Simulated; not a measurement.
# V_C (+3) in a 80-atom cell of MgB2C2 (Pnnm)

Wanted: the geometry of V_C at charge +3 in MgB2C2 (Pnnm), and the states that it brings. We take a cell of 80 host atoms with 1 C taken out.

Main program and level: unnamed code; plane-wave PAW DFT, PBEsol; relaxation and single points of a defect supercell at fixed charge in a uniform background.

**1. Starting point**

The cell holds 79 atoms: 16 Mg, 32 B and 31 C. Its edges and angles: a = 8.529 Å, b = 8.529 Å, c = 11.064 Å, α = 90.0°, β = 90.0°, γ = 65.6°. It derives from MgB2C2 (space group Pnnm). Nearest the centre at fractional (0.497, 0.282, 0.625): B45 at 1.57 Å, B71 at 1.59 Å, B52 at 1.59 Å, Mg44 at 2.33 Å, Mg63 at 2.33 Å, Mg42 at 2.39 Å, C77 at 2.72 Å, C57 at 2.72 Å. The cell carries charge +3.

Structure file:

```xyz
79
Lattice="4.6170 7.1710 0.0000 -4.6170 7.1710 0.0000 0.0000 0.0000 11.0636" Properties=species:S:1:pos:R:3 pbc="T T T"
Mg   -2.3085    3.5855    1.3829
Mg    2.3085    3.5855    1.3829
Mg    0.0000    0.0000    0.0000
Mg    0.0000    7.1710    0.0000
B    -0.5350    5.2320    1.3829
B    -0.5350   12.4030    1.3829
B     0.5350    1.9390    1.3829
B     0.5350    9.1100    1.3829
B    -1.7735    8.8175    0.0000
B     2.8435    8.8175    0.0000
B    -2.8435    5.5245    0.0000
B     1.7735    5.5245    0.0000
C    -0.9958    1.5835    1.3829
C    -0.9958    8.7545    1.3829
C     0.9958    5.5875    1.3829
C     0.9958   12.7585    1.3829
C    -1.3128    5.1690    0.0000
C     3.3043    5.1690    0.0000
C    -3.3043    9.1730    0.0000
C     1.3128    9.1730    0.0000
Mg   -2.3085    3.5855    4.1488
Mg    2.3085    3.5855    4.1488
Mg    0.0000    0.0000    2.7659
Mg    0.0000    7.1710    2.7659
B    -0.5350    5.2320    4.1488
B    -0.5350   12.4030    4.1488
B     0.5350    1.9390    4.1488
B     0.5350    9.1100    4.1488
B    -1.7735    8.8175    2.7659
B     2.8435    8.8175    2.7659
B    -2.8435    5.5245    2.7659
B     1.7735    5.5245    2.7659
C    -0.9958    1.5835    4.1488
C    -0.9958    8.7545    4.1488
C     0.9958    5.5875    4.1488
C     0.9958   12.7585    4.1488
C    -1.3128    5.1690    2.7659
C     3.3043    5.1690    2.7659
C    -3.3043    9.1730    2.7659
C     1.3128    9.1730    2.7659
Mg   -2.3085    3.5855    6.9147
Mg    2.3085    3.5855    6.9147
Mg    0.0000    0.0000    5.5318
Mg    0.0000    7.1710    5.5318
B    -0.5350    5.2320    6.9147
B    -0.5350   12.4030    6.9147
B     0.5350    1.9390    6.9147
B     0.5350    9.1100    6.9147
B    -1.7735    8.8175    5.5318
B     2.8435    8.8175    5.5318
B    -2.8435    5.5245    5.5318
B     1.7735    5.5245    5.5318
C    -0.9958    1.5835    6.9147
C    -0.9958    8.7545    6.9147
C     0.9958   12.7585    6.9147
C    -1.3128    5.1690    5.5318
C     3.3043    5.1690    5.5318
C    -3.3043    9.1730    5.5318
C     1.3128    9.1730    5.5318
Mg   -2.3085    3.5855    9.6806
Mg    2.3085    3.5855    9.6806
Mg    0.0000    0.0000    8.2977
Mg    0.0000    7.1710    8.2977
B    -0.5350    5.2320    9.6806
B    -0.5350   12.4030    9.6806
B     0.5350    1.9390    9.6806
B     0.5350    9.1100    9.6806
B    -1.7735    8.8175    8.2977
B     2.8435    8.8175    8.2977
B    -2.8435    5.5245    8.2977
B     1.7735    5.5245    8.2977
C    -0.9958    1.5835    9.6806
C    -0.9958    8.7545    9.6806
C     0.9958    5.5875    9.6806
C     0.9958   12.7585    9.6806
C    -1.3128    5.1690    8.2977
C     3.3043    5.1690    8.2977
C    -3.3043    9.1730    8.2977
C     1.3128    9.1730    8.2977
```

The host's dielectric constants go in as inputs: (10.49, 6.47, 9.37) for the electrons alone, (15.98, 10.31, 13.23) with the ions, computed on the host (DFPT, PBEsol).

The cell's shortest repeat is 8.5 Å.

The total moment is held at 1 μB.

**2. Relaxation, PBEsol**

Each atom starts 0.05 Å or so off its site in a random direction: a symmetric start keeps its symmetry, and would miss off-centre moves and Jahn–Teller distortions. Forces are taken at the zone centre alone. The cell holds 3 electrons fewer than the neutral one, with a uniform background that keeps it neutral on the whole. The electron count is odd, so at least one spin is unpaired; this run locks the moment at 1 μB.

The input, qp3_M1.relax/input.yaml:

```yaml
crystal:
  lattice:
    - [4.61704896, 7.1710112, 0.0]
    - [-4.61704896, 7.1710112, 0.0]
    - [0.0, 0.0, 2.76589616]
  atoms:
    - { symbol: Mg, position: [0.0, 0.5, 0.5] }
    - { symbol: Mg, position: [0.5, 0.0, 0.5] }
    - { symbol: Mg, position: [0.0, 0.0, 0.0] }
    - { symbol: Mg, position: [0.5, 0.5, 0.0] }
    - { symbol: B, position: [0.30686491, 0.42274145, 0.5] }
    - { symbol: B, position: [0.80686491, 0.92274145, 0.5] }
    - { symbol: B, position: [0.19313509, 0.07725855, 0.5] }
    - { symbol: B, position: [0.69313509, 0.57725855, 0.5] }
    - { symbol: B, position: [0.42274145, 0.80686491, 0.0] }
    - { symbol: B, position: [0.92274145, 0.30686491, 0.0] }
    - { symbol: B, position: [0.07725855, 0.69313509, 0.0] }
    - { symbol: B, position: [0.57725855, 0.19313509, 0.0] }
    - { symbol: C, position: [0.00257364, 0.21824658, 0.5] }
    - { symbol: C, position: [0.50257364, 0.71824658, 0.5] }
    - { symbol: C, position: [0.49742636, 0.28175342, 0.5] }
    - { symbol: C, position: [0.99742636, 0.78175342, 0.5] }
    - { symbol: C, position: [0.21824658, 0.50257364, 0.0] }
    - { symbol: C, position: [0.71824658, 0.00257364, 0.0] }
    - { symbol: C, position: [0.28175342, 0.99742636, 0.0] }
    - { symbol: C, position: [0.78175342, 0.49742636, 0.0] }
  supercell: [1, 1, 4]
  defects: [{ vacancy: 54 }]
total_charge: 3
basis:
  ecutwfc: 420
  xc_grid: 2
hamiltonian:
  xc: pbesol
kpoints:
  mp_grid: { grid: [1, 1, 1] }
magnetization:
  spin_polarized: true
  initial_magnetization: 1
  spin_locking: { lock_magnetization: hard }
scf:
  occupations: { method: fixed }
  max_iter: 60
output:
  forces: true
  charged_corrections:
    epsilon: [10.49, 6.47, 9.37]
    static_epsilon: [15.98, 10.31, 13.23]
relax:
  f_tol: 0.02
  max_steps: 80
  random_displacement: { amplitude: 0.05, seed: 6869 }
checkpoint:
  write: "../qp3_M1.relax.run"
  compress: false
  write_wavefunctions: true
  write_every: 100000
```

Launch:

```bash
> dft run input.yaml --threads 4 --pin off --max-ram 6594MiB --backend cpu --events-out ev --progress --plain --runs-dir out
```

Numbers of over 12 decimals in the logs are rounded to 6 here.

The log of the run:

```text
[... repeated set-up lines and file paths are left out, and long positions are rounded to six places ...]
Engine: dft, aarch64-unknown-linux-gnu
Pseudopotentials: kind: paw
Pseudopotential: Mg, paw, valence charge 10, recommended cutoff 420 eV (normal), Mg.paw
Pseudopotential: B, paw, valence charge 3, recommended cutoff 420 eV (normal), B.paw
Pseudopotential: C, paw, valence charge 4, recommended cutoff 420 eV (normal), C.paw
Functional definition: PBEsol
  exchange = pbesol_x
  correlation = pbesol_c
Crystal: 79 atoms, lattice volume = 732.606 Å³
Basis set: ecut = 420 eV, 14317 PW (Γ), exchange–correlation on 120×120×150 points (8 copies of the dense FFT grid, shifted against one another)
Bands: 268, of which v1, the nominal top of the filled ones, is band 189 counted from 1 (188 counted from 0)
Symmetry: 1 space group operations
k-points: 1
Non-local potential: Mg, projectors of the file, l = 0: 3, l = 1: 2, l = 2: 1
Non-local potential: B, projectors of the file, l = 0: 2, l = 1: 2, l = 2: 1
Non-local potential: C, projectors of the file, l = 0: 2, l = 1: 2, l = 2: 1
PAW form: soft (Blöchl's): semilocal exchange-correlation on the pseudo side does not see the compensation charge
PAW frozen core: Mg, regenerated for the run's functional, and the local potential with it (the file was generated under x = pbe(κ = 0.804, μ = 0.219515), c = pbe(β = 0.066725))
PAW frozen core: B, regenerated for the run's functional, and the local potential with it (the file was generated under x = pbe(κ = 0.804, μ = 0.219515), c = pbe(β = 0.066725))
PAW frozen core: C, regenerated for the run's functional, and the local potential with it (the file was generated under x = pbe(κ = 0.804, μ = 0.219515), c = pbe(β = 0.066725))
PAW one-centre angular grid: Mg, 110 points (default); XC on 64 Gauss nodes
PAW one-centre angular grid: B, 110 points (default); XC on 64 Gauss nodes
PAW one-centre angular grid: C, 110 points (default); XC on 64 Gauss nodes
Initial density: superposition of atomic densities (chi_scale 0.1, normalization cell, long waves kept (reshape's long-wave potential 0.14 eV rms))
Starting moments: Σ|m| = 1 μB on 79 of 79 sites
Initial wavefunctions: pseudopotential atomic-orbital guess
Functional: x = pbesol(κ = 0.804, μ = 0.123457), c = pbesol(β = 0.046)
SCF iter   1: F=—  HF=-43193.692758 eV  |F-HF|=—  |Δ(HF+E_count)|=         —  Δρ=5.70e-2 (↑5.67e-2 ↓5.70e-2)  dr2=1.14e2  dr2_m=4.51e-2  M=1.000 μB ∫|m|=1.007 μB  β_m=0.30  ethr=3.10e-3  ⟨swp⟩=5.0  Hψ=1712  notcnv=0  defer=148
preconditioner: auto → Resta (q_TF=auto, 2.442 Å⁻¹)  ε∞=3.8  [insulator: Δε(μ)=0.030 eV  Ē_g=12.987 eV  n_scr=190 (ndim 8)  ℏωp=21.6 eV  f_vac=0.000  ε∞_Penn≈3.8]
spin=Collinear: Resta preconditioning applied to the charge; magnetization (m = ρ↑ − ρ↓) channel mixes plain (no charge-response kernel on spin).
SCF iter   2: F=—  HF=-43171.687693 eV  |F-HF|=—  |Δ(HF+E_count)|=    2.20e1  Δρ=3.63e-2 (↑3.63e-2 ↓3.59e-2)  dr2=4.49e1  dr2_m=1.74e-2  M=1.000 μB ∫|m|=1.022 μB  β_m=0.54  ethr=3.10e-3  ⟨swp⟩=2.0  Hψ=808  notcnv=0  defer=146
SCF iter   3: F=—  HF=-43156.838080 eV  |F-HF|=—  |Δ(HF+E_count)|=    1.48e1  Δρ=8.65e-3 (↑7.57e-3 ↓8.65e-3)  dr2=2.62e0  dr2_m=4.17e-2  M=1.000 μB ∫|m|=1.128 μB  β_m=0.63  ethr=3.10e-3  ⟨swp⟩=4.0  Hψ=1050  notcnv=0  defer=154
SCF iter   4: F=—  HF=-43156.220142 eV  |F-HF|=—  |Δ(HF+E_count)|=   6.18e-1  Δρ=2.88e-3 (↑2.59e-3 ↓2.88e-3)  dr2=4.81e-1  dr2_m=4.16e-3  M=1.000 μB ∫|m|=1.114 μB  β_m=0.65  ethr=6.95e-4  ⟨swp⟩=2.0  Hψ=705  notcnv=0  defer=153
SCF iter   5: F=—  HF=-43156.152768 eV  |F-HF|=—  |Δ(HF+E_count)|=   6.74e-2  Δρ=1.10e-3 (↑1.08e-3 ↓1.10e-3)  dr2=5.92e-2  dr2_m=3.44e-4  M=1.000 μB ∫|m|=1.117 μB  β_m=0.75  ethr=1.28e-4  ⟨swp⟩=2.5  Hψ=593  notcnv=0  defer=155
SCF iter   6: F=—  HF=-43156.156294 eV  |F-HF|=—  |Δ(HF+E_count)|=   3.53e-3  Δρ=4.70e-4 (↑4.21e-4 ↓4.70e-4)  dr2=1.16e-2  dr2_m=4.99e-5  M=1.000 μB ∫|m|=1.120 μB  β_m=0.77  ethr=1.57e-5  ⟨swp⟩=3.0  Hψ=563  notcnv=0  defer=155
SCF iter   7: F=—  HF=-43156.157546 eV  |F-HF|=—  |Δ(HF+E_count)|=   1.25e-3  Δρ=2.17e-4 (↑1.60e-4 ↓2.17e-4)  dr2=1.52e-3  dr2_m=3.45e-5  M=1.000 μB ∫|m|=1.116 μB  β_m=0.79  ethr=3.08e-6  ⟨swp⟩=2.0  Hψ=619  notcnv=0  defer=155
SCF iter   8: F=—  HF=-43156.158141 eV  |F-HF|=—  |Δ(HF+E_count)|=   5.95e-4  Δρ=7.92e-5 (↑5.86e-5 ↓7.92e-5)  dr2=2.66e-4  dr2_m=3.15e-6  M=1.000 μB ∫|m|=1.117 μB  β_m=0.75  ethr=4.04e-7  ⟨swp⟩=2.0  Hψ=736  notcnv=0  defer=154
SCF iter   9: F=—  HF=-43156.158170 eV  |F-HF|=—  |Δ(HF+E_count)|=   2.93e-5  Δρ=3.71e-5 (↑2.12e-5 ↓3.71e-5)  dr2=2.94e-5  dr2_m=1.73e-6  M=1.000 μB ∫|m|=1.116 μB  β_m=0.73  ethr=7.04e-8  ⟨swp⟩=2.0  Hψ=588  notcnv=0  defer=155
SCF iter  10: F=—  HF=-43156.158179 eV  |F-HF|=—  |Δ(HF+E_count)|=   8.68e-6  Δρ=7.73e-6 (↑6.90e-6 ↓7.73e-6)  dr2=1.68e-6  dr2_m=3.79e-8  M=1.000 μB ∫|m|=1.116 μB  β_m=0.76  ethr=2.65e-9  ⟨swp⟩=3.0  Hψ=1231  notcnv=0
SCF iter  11: F=-43156.158180 eV  HF=-43156.158180 eV  |F-HF|=1.32e-9  |Δ(HF+E_count)|=   1.19e-6  Δρ=3.71e-6 (↑2.46e-6 ↓3.71e-6)  dr2=2.96e-7  dr2_m=1.55e-8  M=1.000 μB ∫|m|=1.116 μB  ethr=4.47e-10  ⟨swp⟩=3.0  Hψ=948  notcnv=0
SCF 1 converged in 11 iterations: F = -43156.158180 eV  dr2 = 2.96e-7
  greatest PAW one-centre occupation: 1.000 electrons in one spin orbital (limit 2), on the Mg atom at site 41 (counted from 0), in its partial waves of l = 0
relax step   1: F+E_penalty+E_count = -43156.15817971 eV  Δ(F+E_penalty+E_count) = +0.000e0 eV  max|allowed force component| = 2.368e0 eV/Å  Δτ_max = 0.0000 Å  (11 SCF iters, dr2 threshold 1.00e-5 eV, accepted)
[... the SCF cycles and remarks between the steps are left out from here to the last step ...]
relax step   2: F+E_penalty+E_count = -43158.41286979 eV  Δ(F+E_penalty+E_count) = -2.255e0 eV  max|allowed force component| = 1.431e0 eV/Å  Δτ_max = 0.1033 Å  (5 SCF iters, dr2 threshold 1.00e-4 eV, accepted)
relax step   3: F+E_penalty+E_count = -43159.13148131 eV  Δ(F+E_penalty+E_count) = -7.186e-1 eV  max|allowed force component| = 3.481e-1 eV/Å  Δτ_max = 0.2000 Å  (5 SCF iters, dr2 threshold 1.00e-4 eV, accepted)
relax step   4: F+E_penalty+E_count = -43159.11664091 eV  Δ(F+E_penalty+E_count) = +1.484e-2 eV  max|allowed force component| = 4.455e-1 eV/Å  Δτ_max = 0.1487 Å  (6 SCF iters, dr2 threshold 7.57e-6 eV, rejected (line search))
relax step   5: F+E_penalty+E_count = -43159.20864009 eV  Δ(F+E_penalty+E_count) = -7.716e-2 eV  max|allowed force component| = 1.467e-1 eV/Å  Δτ_max = 0.0744 Å  (8 SCF iters, accepted)
relax step   6: F+E_penalty+E_count = -43159.21340266 eV  Δ(F+E_penalty+E_count) = -4.763e-3 eV  max|allowed force component| = 1.173e-1 eV/Å  Δτ_max = 0.0330 Å  (6 SCF iters, dr2 threshold 1.34e-6 eV, accepted)
relax step   7: F+E_penalty+E_count = -43159.21820622 eV  Δ(F+E_penalty+E_count) = -4.804e-3 eV  max|allowed force component| = 3.133e-2 eV/Å  Δτ_max = 0.0156 Å  (5 SCF iters, dr2 threshold 2.44e-6 eV, accepted)
SCF iter   1: F=—  HF=-43159.219023 eV  |F-HF|=—  |Δ(HF+E_count)|=         —  Δρ=2.68e-4 (↑2.60e-4 ↓2.68e-4)  dr2=1.74e-3  dr2_m=4.29e-6  M=1.000 μB ∫|m|=1.130 μB  β_m=0.30  ethr=3.43e-6  ⟨swp⟩=5.0  Hψ=923  notcnv=0  defer=155
SCF iter   2: F=—  HF=-43159.218703 eV  |F-HF|=—  |Δ(HF+E_count)|=   3.20e-4  Δρ=1.88e-4 (↑1.82e-4 ↓1.88e-4)  dr2=7.76e-4  dr2_m=2.20e-6  M=1.000 μB ∫|m|=1.130 μB  β_m=0.61  ethr=4.62e-7  ⟨swp⟩=1.0  Hψ=552  notcnv=0  defer=150
SCF iter   3: F=—  HF=-43159.218477 eV  |F-HF|=—  |Δ(HF+E_count)|=   2.27e-4  Δρ=2.15e-5 (↑2.08e-5 ↓2.15e-5)  dr2=8.95e-6  dr2_m=4.18e-8  M=1.000 μB ∫|m|=1.130 μB  β_m=0.66  ethr=2.06e-7  ⟨swp⟩=2.0  Hψ=725  notcnv=0  defer=146
SCF iter   4: F=—  HF=-43159.218673 eV  |F-HF|=—  |Δ(HF+E_count)|=   1.97e-4  Δρ=6.64e-6 (↑6.48e-6 ↓6.64e-6)  dr2=9.66e-7  dr2_m=3.70e-9  M=1.000 μB ∫|m|=1.130 μB  β_m=0.77  ethr=2.37e-9  ⟨swp⟩=2.0  Hψ=729  notcnv=0  defer=146
SCF iter   5: F=—  HF=-43159.218673 eV  |F-HF|=—  |Δ(HF+E_count)|=   1.76e-7  Δρ=1.80e-6 (↑1.67e-6 ↓1.80e-6)  dr2=1.34e-7  dr2_m=4.23e-10  M=1.000 μB ∫|m|=1.130 μB  β_m=0.77  ethr=2.56e-10  ⟨swp⟩=2.0  Hψ=725  notcnv=0  defer=146
SCF iter   6: F=-43159.218673 eV  HF=-43159.218673 eV  |F-HF|=4.00e-10  |Δ(HF+E_count)|=   2.79e-9  Δρ=5.27e-7 (↑5.10e-7 ↓5.27e-7)  dr2=9.38e-9  dr2_m=2.11e-11  M=1.000 μB ∫|m|=1.130 μB  ethr=2.65e-11  ⟨swp⟩=3.0  Hψ=1258  notcnv=0
SCF 8 converged in 6 iterations: F = -43159.218673 eV  dr2 = 9.38e-9
relax step   8: F+E_penalty+E_count = -43159.21867332 eV  Δ(F+E_penalty+E_count) = -4.671e-4 eV  max|allowed force component| = 1.792e-2 eV/Å  Δτ_max = 0.0049 Å  (6 SCF iters, accepted)
NSCF: frozen V_eff on 1 k-points
the band table was solved once a step of the walk had ended and its energy, with any forces and stress, was formed, with the checks that follow a solve (2543 applications of the Hamiltonian). They found nothing against the state; [...]
SCF converged after 6 iterations
Stability checked in part: among states of this total moment the steps that led to this state did not find it unstable. No probe was made; neither looks for a lower state of another moment (fixed_total_moment; see scf.lower_state_search)
Magnetization: 1.0000 μB (189.0000 up, 188.0000 down)
Absolute magnetization: 1.1340 μB (∫|ρ↑−ρ↓|, with the PAW one-centre terms)
Spin contamination: 0.0006 ħ² per cell (⟨S²⟩ above its minimum at these occupations)
Per-site moments (μB) at R_I (Å): [(-0.000396723, 0.948759), (-0.000413688, 0.952013), (-0.000407325, 0.947608), [... 76 left out ...]
Free energy (F): -43159.218673 eV
Harris-Foulkes:  -43159.218673 eV  (|F-HF|=4.00e-10)
Internal energy: -43159.218673 eV  (E = F + TS)
E sigma→0 (E₀):  -43159.218673 eV
Fermi energy:    7.659510 (↑ 7.659510, ↓ 7.587094) eV
--- Per-component energies (eV) ---
  E_band       = -4926.488500
  E_kinetic    = 5541.325804
  E_local      = -30323.047304  (includes V_loc(G=0)·N_el)
  E_nonlocal   = 2741.923033
  E_hartree    = 10728.876019
  E_xc         = -2953.045322
  E_vxc        = -3643.445776  (∫ρ·V_xc dr)
  E_paw        = -9857.137476  (= ΣΔE_a)
  E_vpaw       = -700.996911  (= ΣTr[D̂ρ^β])
  E_aug_tail   = 0.000118  (compensation charges beyond the density's cutoff)
  E_ewald      = -19040.180207
  E_core_change = 2.066662  (= ΣΔE_core)
  E_smearing   = -0.000000  (= −TS)
  E_closure    = -0.000000  (closes the sum)
  E_deformation_potential = 49.303281  (in the stress; not in F)
  Σ components = -43159.218673   (vs F -43159.218673, Δ=0.00e0)
--- Forces (eV/Å), atoms counted from 1 ---
  atom   1  Mg    -0.00257592    -0.00089491     0.00224102
  atom   2  Mg    -0.00014581     0.00397466     0.00248822
  [... 39 atoms left out ...]
  atom  42  Mg    -0.00108976     0.00362826     0.00173689
  [... 1 atom left out ...]
  atom  44  Mg     0.00395529    -0.00401193     0.00030159
  atom  45  B      0.00242908    -0.00635067    -0.00224572
  [... 6 atoms left out ...]
  atom  52  B      0.00181445     0.00413472    -0.00501293
  [... 3 atoms left out ...]
  atom  56  C     -0.01492592    -0.00362535     0.00743540
  atom  57  C      0.00022634    -0.00258383     0.00364384
  [... 5 atoms left out ...]
  atom  63  Mg     0.00413563    -0.00213037     0.00038734
  [... 7 atoms left out ...]
  atom  71  B      0.00362858    -0.00073393     0.00231015
  [... 4 atoms left out ...]
  atom  76  C     -0.00871715    -0.00250476    -0.00027277
  atom  77  C      0.00239196    -0.00218631     0.00688002
  [... 2 atoms left out ...]
  max |Σ_I F_I| component: 3.65e-5 eV/Å
--- Charged-cell corrections in eV (Makov–Payne, q = +3.000 e, ε = [15.980, 10.310, 13.230]) ---
  F (periodic)     = -43159.218673  (uncorrected; the corrections below are reported, never added to it)
  E_corr1          = +1.536103  (monopole, q²α_M/2ε̄L, of the cell on which ε is isotropic)
  F Makov-Payne    = -43157.682571  (F + E_corr1; no measured alignment; for a localised charge, not one spread in a band: unchecked)
  no potential alignment in this run, which stands beside a crystal: run the host's input off dft write-host-input, and read the two finished runs by dft place-levels (neither reads a slab, a wire or a sheet, whose cell leaves a vacuum)
--- Band table (eV) ---
  k-point 0 ↑: bands = ["-66.9951", "-66.8431", "-66.8182", "-66.8147", [... 260 left out ...] "16.9907", "17.0542", "17.1508", "17.2743"]
  k-point 0 ↓: bands = ["-66.9954", "-66.8435", "-66.8186", "-66.8150", [... 260 left out ...] "17.0015", "17.0695", "17.1645", "17.2858"]
--- Relaxed structure (8 steps of the walk, 7 accepted, 0 SCFs on fresh bases) ---
  F+E_penalty+E_count = -43159.21867332 eV   max|allowed force component| = 1.792e-2 eV/Å
  atoms:
    - { symbol: Mg, position: [-0.001385, 0.500735, 0.124715] }
    - { symbol: Mg, position: [0.500281, 0.000720, 0.124707] }
    [... 39 atoms left out ...]
    - { symbol: Mg, position: [0.498821, 0.005719, 0.624716] }
    [... 1 atom left out ...]
    - { symbol: Mg, position: [0.497215, 0.500848, 0.499367] }
    - { symbol: B, position: [0.295742, 0.434458, 0.624759] }
    [... 6 atoms left out ...]
    - { symbol: B, position: [0.590719, 0.186521, 0.482756] }
    [... 3 atoms left out ...]
    - { symbol: C, position: [0.221116, 0.499834, 0.499942] }
    - { symbol: C, position: [0.719085, 0.005452, 0.500896] }
    [... 5 atoms left out ...]
    - { symbol: Mg, position: [0.497129, 0.500895, 0.750104] }
    [... 7 atoms left out ...]
    - { symbol: B, position: [0.590743, 0.186593, 0.766756] }
    [... 4 atoms left out ...]
    - { symbol: C, position: [0.221050, 0.499859, 0.749552] }
    - { symbol: C, position: [0.719064, 0.005512, 0.748576] }
    [... 2 atoms left out ...]
```

The job ended after 51 s (4 threads of Arm Neoverse V2, shared host; peak memory 1.4 GiB).

Relaxation path:

```csv
step,energy less that of the first step (eV),largest force component (eV/Å)
1,0.0000,2.3679
2,-2.2547,1.4312
3,-2.9733,0.3481
4,-2.9585,0.4455
5,-3.0505,0.1467
6,-3.0552,0.1173
7,-3.0600,0.0313
8,-3.0605,0.0179
```

Relaxation step 4 was tried and not accepted.

The atoms that moved most (Å, from the sites as typed, ahead of the random displacement, the mean shift of all atoms taken out):

```csv
atom,dx,dy,dz,length
B71,0.095,0.053,0.188,0.218
B52,0.095,0.053,-0.188,0.217
B45,-0.103,0.008,0.000,0.103
C74,-0.016,0.054,0.016,0.058
C58,-0.002,0.058,-0.001,0.058
C78,-0.002,0.058,0.001,0.058
C35,-0.015,0.053,-0.016,0.058
Mg62,0.049,0.025,0.012,0.056
```

The largest force component ends at 0.0179 eV/Å, within the tolerance of 0.02 eV/Å. The energy fell by 3.06 eV, counted from the randomly displaced start.

The atoms nearest to the centre after the run:

```csv
atom,distance (Å)
B45,1.674
B71,1.794
B52,1.798
Mg63,2.325
Mg44,2.328
Mg42,2.349
C76,2.699
C56,2.702
C77,2.703
C57,2.706
```

(Continued in part 2 of 3.)

[Logs are printed without paths, hosts, clocks, repeated set-up lines and the standing remarks that a program may print on its own settings, such as how far it seeks lower states.]

[Hosts, paths, dates, database ids (printed as entryN), source tags and the programs' standing remarks are cut or masked in the printed files.]

[A defect's name tells the site on which it was built; relaxed atoms can leave that site.]

[For some hosts the program warned that the k-mesh of the response run may be too coarse for force constants and the static dielectric constant; such warnings are not shown here.]
